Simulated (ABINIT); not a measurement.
**Beyond one shot: NaCl (Fm-3m)**

Wanted: G0W0 and self-consistent gaps of NaCl (Fm-3m), with the cost of the cycles.

Method: PBE and many-body steps on it, plane waves, in ABINIT 10.8.3.

The database entry behind the starting cell differs from later determinations by our own check (an axis about 0.4 % short against later determinations), so it need not match the best structure at ambient conditions.

## (1) The starting structure

It takes space group Fm-3m (No. 225, cubic). Conventional cell: a = 5.620 Å, b = 5.620 Å, c = 5.620 Å, α = 90.00°, β = 90.00°, γ = 90.00°. Na has 6 Cl at 2.81 Å nearest. Nearest to Cl lie 6 Na at 2.81 Å. Farther neighbours and most contacts between anions are not listed.

The cell and positions come from the Crystallography Open Database and are kept as given unless a step says otherwise.

## (2) Empty states on the mesh, 6×6×6 mesh, 132 bands

This step: ABINIT 10.8.3; DFT, PBE, plane waves, norm-conserving pseudopotentials.

The sums over transitions need many empty states on a uniform mesh; this step solves for them.

run.abi

```
acell 3*1.0 Angstrom
rprim 
  0.000000000000 2.810000000000 2.810000000000
  2.810000000000 0.000000000000 2.810000000000
  2.810000000000 2.810000000000 0.000000000000
ntypat 2
znucl 11 17
natom 2
typat 1 2
xred 
  0.000000000000 0.000000000000 0.000000000000
  0.500000000000 0.500000000000 0.500000000000
pp_dirpath "pseudos"
pseudos "Na.upf, Cl.upf"
ecut 38
ngkpt 6 6 6
nshiftk 1
shiftk 0 0 0
kptopt 1
chksymbreak 0
irdden 1
istwfk *1
nband 132
prtvol 0
optdriver 6
gwr_task "HDIAGO"
paral_kgb 0
occopt 1
indata_prefix "in"
outdata_prefix "out"
tmpdata_prefix "tmp"
```

The run is started by

```
> OMP_NUM_THREADS=1 mpirun -n 8 abinit run.abi > log
```

What it wrote:

```text
.Version 10.8.3 of ABINIT. v10.8.2 released Aug 2026.

 Symmetries : space group Fm -3 m (#225); Bravais cF (face-center cubic)
[... echo of the input left out ...]
== DATASET  1 ==================================================================
-   mpi_nproc: 8, omp_nthreads: 1 (-1 if OMP is not activated)

--- !DatasetInfo
iteration_state: {dtset: 1, }
dimensions: {natom: 2, nkpt: 16, mband: 132, nsppol: 1, nspinor: 1, nspden: 1, mpw: 3383, }
cutoff_energies: {ecut:  38.0, pawecutdg:  -1.0, }
[...]
Direct band gap semiconductor
 Fundamental gap:     5.150 (eV)
   VBM:    -0.539 (eV) at k: [ 0.0000E+00,  0.0000E+00,  0.0000E+00]
   CBM:     4.611 (eV) at k: [ 0.0000E+00,  0.0000E+00,  0.0000E+00]
 Direct gap:         5.150 (eV) at k: [ 0.0000E+00,  0.0000E+00,  0.0000E+00]

== END DATASET(S) ==============================================================
================================================================================

 -outvars: echo values of variables after computation  --------
           etotal      0.0000000000E+00
            nband         132
             nkpt          16
          spgroup         225
 [... the other variables as echoed above ...]

 Calculation completed.
```

Wall time 26 s (8 MPI ranks of AMD EPYC 9R45, shared host); peak memory 5.3 GiB.

This step gave:

```
gap                                                           : 5.150 eV
k of the valence top                                          : 0, 0, 0
k of the conduction bottom                                    : 0, 0, 0
least direct gap                                              : 5.150 eV
k points computed                                             : 16
lowest point of the top converged band, above the valence top : 103.1395 eV
```

On this mesh the gap is 5.150 eV.

The density comes from a self-consistent run that is not shown.

## (3) Screening, 6×6×6 mesh, 124 bands, screening to 163.3 eV

The RPA dielectric matrix is built and inverted for each q.

This step: RPA screening on PBE, plane waves, norm-conserving pseudopotentials.

run.abi, as its differences from that of step 2:

```diff
@@ -20,10 +20,11 @@
 chksymbreak 0
-irdden 1
 istwfk *1
-nband 132
-prtvol 0
-optdriver 6
-gwr_task "HDIAGO"
-paral_kgb 0
 occopt 1
+irdwfk 1
+optdriver 3
+nband 124
+ecuteps 6
+inclvkb 2
+awtr 1
+symchi 1
 indata_prefix "in"
```

What it wrote:

```text
.Version 10.8.3 of ABINIT. v10.8.2 released Aug 2026.

 Symmetries : space group Fm -3 m (#225); Bravais cF (face-center cubic)
[... echo of the input left out ...]
== DATASET  1 ==================================================================
-   mpi_nproc: 8, omp_nthreads: 1 (-1 if OMP is not activated)

--- !DatasetInfo
iteration_state: {dtset: 1, }
dimensions: {natom: 2, nkpt: 16, mband: 124, nsppol: 1, nspinor: 1, nspden: 1, mpw: 3383, }
cutoff_energies: {ecut:  38.0, pawecutdg:  -1.0, }
electrons: {nelect:   1.60000000E+01, charge:   0.00000000E+00, occopt:   1.00000000E+00, tsmear:   1.00000000E-02, }

 SCREENING: Calculation of the susceptibility and dielectric matrices

 Based on a program developped by R.W. Godby, V. Olevano, G. Onida, and L. Reining.
 Incorporated in ABINIT by V. Olevano, G.-M. Rignanese, and M. Torrent.
.Using double precision arithmetic ; gwpc =  8

[... cell and pseudopotentials left out ...]
--------------------------------------------------------------------------------

 ==== K-mesh for the wavefunctions ====
 Number of points in the irreducible wedge :    16
[... list of points left out ...]
 Together with 48 symmetry operations and time-reversal symmetry
 yields   216 points in the full Brillouin Zone.

 ==== Q-mesh for the screening function ====
 Number of points in the irreducible wedge :    16
[... list of points left out ...]
 Together with 48 symmetry operations and time-reversal symmetry
 yields   216 points in the full Brillouin Zone.

 setmesh: FFT mesh size selected  =    30x   30x   30
          total number of points  =        27000

 vcoul_init : cutoff-mode = AUXILIARY_FUNCTION
 q-points for optical limit:   1
     1)      0.000010    0.000020    0.000030

- screening: taking advantage of time-reversal symmetry
- Maximum band index for partially occupied states nbvw = 8
- Remaining bands to be divided among processors   nbcw = 116
- Number of bands treated by each node ~14

 Number of electrons calculated from density =   16.0000; Expected =   16.0000
 average of density, n =  0.053429
 r_s =    1.6471
 omega_plasma =   22.2968 [eV]

 calculating chi0 at frequencies [eV] :
  1    0.000000E+00    0.000000E+00
  2    0.000000E+00    2.229681E+01

--------------------------------------------------------------------------------
  q-point number  1        q = ( 0.000000, 0.000000, 0.000000) [r.l.u.]
--------------------------------------------------------------------------------
[... chi0 elements left out ...]
 For q-point:  0.000010 0.000020 0.000030
  dielectric constant =   2.3508
  dielectric constant without local fields =   2.7646

  Average fulfillment of the sum rule on Im[epsilon] for q-point    1 :     67.69  [%]
[... wings left out ...]
  q-point number  2        q = ( 0.166667, 0.000000, 0.000000) [r.l.u.]
--------------------------------------------------------------------------------
[... chi0 elements left out ...]
  Average fulfillment of the sum rule on Im[epsilon] for q-point    2 :     76.99  [%]

 [... 14 further q-points ...]
```

The job ended after 34 s (8 MPI ranks; peak memory 2.3 GiB).

This step gave:

```yaml
eps_infinity_with_local_fields_on_this_mesh_along_the_program_s_q_direction: 2.351
the_same_without_local_fields: 2.765
plasma_frequency: 22.30 eV
plane_waves_in_the_screening_matrix: 181
```

Local fields lower ε∞ by 15 %.

## (4) G0W0

The self-energy is evaluated for the states that the input lists, and the levels follow from it, in one-shot runs by the linearised quasiparticle equation.

This step: G0W0 on PBE, plane waves, norm-conserving pseudopotentials.

run.abi, as its differences from that of step 3:

```diff
@@ -23,8 +23,15 @@
 irdwfk 1
-optdriver 3
+optdriver 4
 nband 124
+gwcalctyp 0
+ecutsigx 38
+symsigma 1
+nkptgw 1
+kptgw 
+  0.0000000000 0.0000000000 0.0000000000
+bdgw 
+  6 12
 ecuteps 6
-inclvkb 2
-awtr 1
-symchi 1
+irdscr 1
+ppmodel 1
 indata_prefix "in"
```

What it wrote:

```text
.Version 10.8.3 of ABINIT. v10.8.2 released Aug 2026.

 Symmetries : space group Fm -3 m (#225); Bravais cF (face-center cubic)
[... echo of the input left out ...]
== DATASET  1 ==================================================================
-   mpi_nproc: 8, omp_nthreads: 1 (-1 if OMP is not activated)

--- !DatasetInfo
iteration_state: {dtset: 1, }
dimensions: {natom: 2, nkpt: 16, mband: 124, nsppol: 1, nspinor: 1, nspden: 1, mpw: 3383, }
cutoff_energies: {ecut:  38.0, pawecutdg:  -1.0, }
electrons: {nelect:   1.60000000E+01, charge:   0.00000000E+00, occopt:   1.00000000E+00, tsmear:   1.00000000E-02, }

 SIGMA: Calculation of the GW corrections

 Based on a program developped by R.W. Godby, V. Olevano, G. Onida, and L. Reining.
 Incorporated in ABINIT by V. Olevano, G.-M. Rignanese, and M. Torrent.
.Using double precision arithmetic ; gwpc =  8

[... cell and pseudopotentials left out ...]
--------------------------------------------------------------------------------

 ==== K-mesh for the wavefunctions ====
 Number of points in the irreducible wedge :    16
[... list of points left out ...]
 Together with 48 symmetry operations and time-reversal symmetry
 yields   216 points in the full Brillouin Zone.

 ==== Q-mesh for screening function ====
 Number of points in the irreducible wedge :    16
[... list of points left out ...]
 Together with 48 symmetry operations and time-reversal symmetry
 yields   216 points in the full Brillouin Zone.

 vcoul_init : cutoff-mode = AUXILIARY_FUNCTION
 q-points for optical limit:   1
     1)      0.000010    0.000020    0.000030
 setmesh: FFT mesh size selected  =    45x   45x   45
          total number of points  =        91125

 Number of electrons calculated from density =   16.0000; Expected =   16.0000
 average of density, n =  0.053429
 r_s =    1.6471
 omega_plasma =   22.2968 [eV]

 === KS Band Gaps ===
  >>>> For spin  1
   Minimum direct gap =   5.1497 [eV], located at k-point      :   0.0000  0.0000  0.0000
   Fundamental gap    =   5.1497 [eV], Top of valence bands at :   0.0000  0.0000  0.0000
                                       Bottom of conduction at :   0.0000  0.0000  0.0000
 SIGMA fundamental parameters:
 PLASMON POLE MODEL  1
 number of plane-waves for SigmaX                 3383
 number of plane-waves for SigmaC and W            181
 number of plane-waves for wavefunctions          3383
 number of bands                                   124
 number of independent spin polarizations            1
 number of spinorial components                      1
 number of k-points in IBZ                          16
 number of q-points in IBZ                          16
 number of symmetry operations                      48
 number of k-points in BZ                          216
 number of q-points in BZ                          216
 number of frequencies for dSigma/dE                 9
 frequency step for dSigma/dE [eV]                0.25
 number of omega for Sigma on real axis              0
 max omega for Sigma on real axis  [eV]           0.00
 zcut for avoiding poles [eV]                     0.10

 EPSILON^-1 parameters (SCR file):
 dimension of the eps^-1 matrix on file            181
 dimension of the eps^-1 matrix used               181
 number of plane-waves for wavefunctions          3383
 number of bands                                   124
 number of q-points in IBZ                          16
 number of frequencies                               2
 number of real frequencies                          1
 number of imag frequencies                          1

 matrix elements of self-energy operator (all in [eV])

 Perturbative Calculation

--- !SelfEnergy_ee
iteration_state: {dtset: 1, }
kpoint     : [   0.000,    0.000,    0.000, ]
spin       : 1
KS_gap     :    5.150
QP_gap     :    8.051
Delta_QP_KS:    2.901
data: !SigmaeeData |
     Band     E0 <VxcDFT>   SigX SigC(E0)      Z dSigC/dE  Sig(E)    E-E0       E
        6  -0.539 -14.493 -18.976   1.890   0.811  -0.234 -16.595  -2.102  -2.641
        7  -0.539 -14.493 -18.976   1.890   0.811  -0.234 -16.595  -2.102  -2.641
        8  -0.539 -14.493 -18.976   1.890   0.811  -0.234 -16.595  -2.102  -2.641
        9   4.611  -8.179  -4.218  -3.037   0.865  -0.157  -7.380   0.799   5.410
       10  10.523  -8.377  -3.612  -3.279   0.857  -0.166  -7.103   1.274  11.797
       11  10.523  -8.377  -3.612  -3.279   0.857  -0.166  -7.103   1.274  11.797
       12  10.523  -8.377  -3.612  -3.279   0.857  -0.166  -7.103   1.274  11.797

== END DATASET(S) ==============================================================
================================================================================

 -outvars: echo values of variables after computation  --------
           etotal      0.0000000000E+00
            nband         124
             nkpt          16
          spgroup         225
 [... the other variables as echoed above ...]

 Calculation completed.
```

Run time: 4.2 s. Hardware: 8 MPI ranks; peak memory 1.7 GiB.

Numbers from this step:

* G0W0 gap on the points computed: 8.051 eV
* starting gap on the mesh: 5.150 eV
* k of the valence top: 0, 0, 0
* k of the conduction bottom: 0, 0, 0
* Z at the valence top: 0.811
* Z at the conduction bottom: 0.865
* least direct G0W0 gap on the computed points: 8.051 eV

The gap on the mesh goes from 5.15 eV to 8.05 eV, a correction of +2.90 eV.

## (5) evGW0, cycle 1

This step: evGW0 on PBE, plane waves, norm-conserving pseudopotentials.

run.abi, as its differences from that of step 4:

```diff
@@ -25,10 +25,40 @@
 nband 124
-gwcalctyp 0
+gwcalctyp 10
 ecutsigx 38
 symsigma 1
-nkptgw 1
+nkptgw 16
 kptgw 
   0.0000000000 0.0000000000 0.0000000000
+  0.1666666667 0.0000000000 0.0000000000
+  0.3333333333 0.0000000000 0.0000000000
+  0.5000000000 0.0000000000 0.0000000000
+  0.1666666667 0.1666666667 0.0000000000
+  0.3333333333 0.1666666667 0.0000000000
+  0.5000000000 0.1666666667 0.0000000000
+  -0.3333333333 0.1666666667 0.0000000000
+  -0.1666666667 0.1666666667 0.0000000000
+  0.3333333333 0.3333333333 0.0000000000
+  0.5000000000 0.3333333333 0.0000000000
+  -0.3333333333 0.3333333333 0.0000000000
+  0.5000000000 0.5000000000 0.0000000000
+  0.5000000000 0.3333333333 0.1666666667
+  -0.3333333333 0.3333333333 0.1666666667
+  -0.3333333333 0.5000000000 0.1666666667
 bdgw 
-  6 12
+  1 30
+  1 30
+  1 30
+  1 30
+  1 30
+  1 30
+  1 30
+  1 30
+  1 30
+  1 30
+  1 30
+  1 30
+  1 30
+  1 30
+  1 30
+  1 30
 ecuteps 6
```

What it wrote:

```text
.Version 10.8.3 of ABINIT. v10.8.2 released Aug 2026.

 Symmetries : space group Fm -3 m (#225); Bravais cF (face-center cubic)
[... echo of the input left out ...]
== DATASET  1 ==================================================================
-   mpi_nproc: 8, omp_nthreads: 1 (-1 if OMP is not activated)

--- !DatasetInfo
iteration_state: {dtset: 1, }
dimensions: {natom: 2, nkpt: 16, mband: 124, nsppol: 1, nspinor: 1, nspden: 1, mpw: 3383, }
cutoff_energies: {ecut:  38.0, pawecutdg:  -1.0, }
electrons: {nelect:   1.60000000E+01, charge:   0.00000000E+00, occopt:   1.00000000E+00, tsmear:   1.00000000E-02, }

 SIGMA: Calculation of the GW corrections

 Based on a program developped by R.W. Godby, V. Olevano, G. Onida, and L. Reining.
 Incorporated in ABINIT by V. Olevano, G.-M. Rignanese, and M. Torrent.
.Using double precision arithmetic ; gwpc =  8

[... cell and pseudopotentials left out ...]
--------------------------------------------------------------------------------

 ==== K-mesh for the wavefunctions ====
 Number of points in the irreducible wedge :    16
[... list of points left out ...]
 Together with 48 symmetry operations and time-reversal symmetry
 yields   216 points in the full Brillouin Zone.

 ==== Q-mesh for screening function ====
 Number of points in the irreducible wedge :    16
[... list of points left out ...]
 Together with 48 symmetry operations and time-reversal symmetry
 yields   216 points in the full Brillouin Zone.

 vcoul_init : cutoff-mode = AUXILIARY_FUNCTION
 q-points for optical limit:   1
     1)      0.000010    0.000020    0.000030
 setmesh: FFT mesh size selected  =    45x   45x   45
          total number of points  =        91125

 Number of electrons calculated from density =   16.0000; Expected =   16.0000
[...]
QP_gap     :   12.676
Delta_QP_KS:    3.210
data: !SigmaeeData |
     Band     E_DFT   <VxcDFT>   E(N-1)  <Hhartree>   SigX  SigC[E(N-1)]    Z     dSigC/dE  Sig[E(N)]  DeltaE  E(N)_pert E(N)_diago
[...]
--- !SelfEnergy_ee
iteration_state: {dtset: 1, }
kpoint     : [  -0.333,    0.500,    0.167, ]
spin       : 1
KS_gap     :    9.127
QP_gap     :   12.571
Delta_QP_KS:    3.444
data: !SigmaeeData |
     Band     E_DFT   <VxcDFT>   E(N-1)  <Hhartree>   SigX  SigC[E(N-1)]    Z     dSigC/dE  Sig[E(N)]  DeltaE  E(N)_pert E(N)_diago
[...]
29    31.639    -9.720    31.639    41.358    -2.559    -6.467     0.757    -0.321    -9.194     0.525    32.164    32.333
       30    33.083    -7.430    33.083    40.513    -1.369    -6.063     1.051     0.048    -7.432    -0.002    33.081    33.081

 New Fermi energy :        4.416951E-02 Ha ,    1.201914E+00 eV
 New Exchange energy :    -9.350458E+00 Ha ,   -2.544389E+02 eV

 === QP Band Gaps ===
  >>>> For spin  1
   Minimum direct gap =   8.6672 [eV], located at k-point      :   0.0000  0.0000  0.0000
   Fundamental gap    =   8.6672 [eV], Top of valence bands at :   0.0000  0.0000  0.0000
                                       Bottom of conduction at :   0.0000  0.0000  0.0000

 writing QP data on file : out_QPS

 Convergence of QP corrections
 >>>>> For spin  1 <<<<<
.  kptgw no:  1; Maximum DeltaE = (  -5.436  -0.005) for band index:  4
.  kptgw no:  2; Maximum DeltaE = (  -5.501   0.009) for band index:  4
.  kptgw no:  3; Maximum DeltaE = (  -5.535   0.017) for band index:  4
[...]
.  kptgw no: 15; Maximum DeltaE = (  -5.525   0.009) for band index:  4
.  kptgw no: 16; Maximum DeltaE = (  -5.505   0.025) for band index:  2

== END DATASET(S) ==============================================================
================================================================================

 -outvars: echo values of variables after computation  --------
           etotal      0.0000000000E+00
            nband         124
             nkpt          16
          spgroup         225
 [... the other variables as echoed above ...]

 Calculation completed.
```

It took 11 min on 8 MPI ranks; peak memory 7.7 GiB; 87 min of CPU time.

This step gave:

* quasiparticle gap on the mesh: 8.668 eV
* gap of the density functional on the mesh: 5.150 eV
* k of the valence top: 0, 0, 0
* k of the conduction bottom: 0, 0, 0
* Z at the valence top: 0.811
* Z at the conduction bottom: 0.865
* least direct quasiparticle gap on the computed points: 8.668 eV

Against G0W0 in ABINIT (6×6×6 mesh, 124 bands, screening to 163.3 eV, Godby-Needs plasmon pole), the gap moves by +0.617 eV. This first cycle still uses the starting levels; it takes the full correction, at all points of the mesh, and its linearised value is 8.051 eV.

## (6) evGW0, cycle 2

The corrected levels of the last cycle go back in.

run.abi, as its differences from that of step 5:

```diff
@@ -66,2 +66,3 @@
 ppmodel 1
+irdqps 1
 indata_prefix "in"
```

What it wrote:

```text
.Version 10.8.3 of ABINIT. v10.8.2 released Aug 2026.

 Symmetries : space group Fm -3 m (#225); Bravais cF (face-center cubic)
[... echo of the input left out ...]
== DATASET  1 ==================================================================
-   mpi_nproc: 8, omp_nthreads: 1 (-1 if OMP is not activated)

--- !DatasetInfo
iteration_state: {dtset: 1, }
dimensions: {natom: 2, nkpt: 16, mband: 124, nsppol: 1, nspinor: 1, nspden: 1, mpw: 3383, }
cutoff_energies: {ecut:  38.0, pawecutdg:  -1.0, }
[...]
.  kptgw no: 14; Maximum DeltaE = (-124.973   0.877) for band index:  1
.  kptgw no: 15; Maximum DeltaE = (-128.331   0.483) for band index:  1
.  kptgw no: 16; Maximum DeltaE = ( -59.052   3.516) for band index:  1

== END DATASET(S) ==============================================================
================================================================================

 -outvars: echo values of variables after computation  --------
           etotal      0.0000000000E+00
            nband         124
             nkpt          16
          spgroup         225
 [... the other variables as echoed above ...]

 Calculation completed.
```

It took 11 min on 8 MPI ranks; peak memory 7.7 GiB; 89 min of CPU time.

Numbers from this step:

| Quantity | Value |
| --- | --- |
| quasiparticle gap on the mesh | 8.466 eV |
| gap of the density functional on the mesh | 5.150 eV |
| k of the valence top | 0, 0, 0 |
| k of the conduction bottom | 0, 0, 0 |
| least direct quasiparticle gap on the computed points | 8.466 eV |

Against the cycle before, the gap moves by −0.202 eV.

(Continued in part 2 of 2.)

[Paths, hosts, dates, memory and timing lines, banners, echoed tables and standing remarks are left out of the program output.]

[Logs are printed without paths, hosts, clocks, repeated set-up lines and the standing remarks that a program may print on its own settings, such as how far it seeks lower states.]

[Runs of the session that timed out or met a known fault of the program may be left out.]

[Hosts, paths, dates, database ids (printed as entryN), source tags and the programs' standing remarks are cut or masked in the printed files.]

[G0W0 gaps are taken among the corrected bands and points alone; a level outside them can change the order at an edge.]

[Where the unnamed code stands beside ABINIT at settings called matched, ABINIT's density can come from a denser mesh and the files from another edition; pairs whose starting gaps differed by over 0.03 eV were left out, so agreement reads better than it is.]
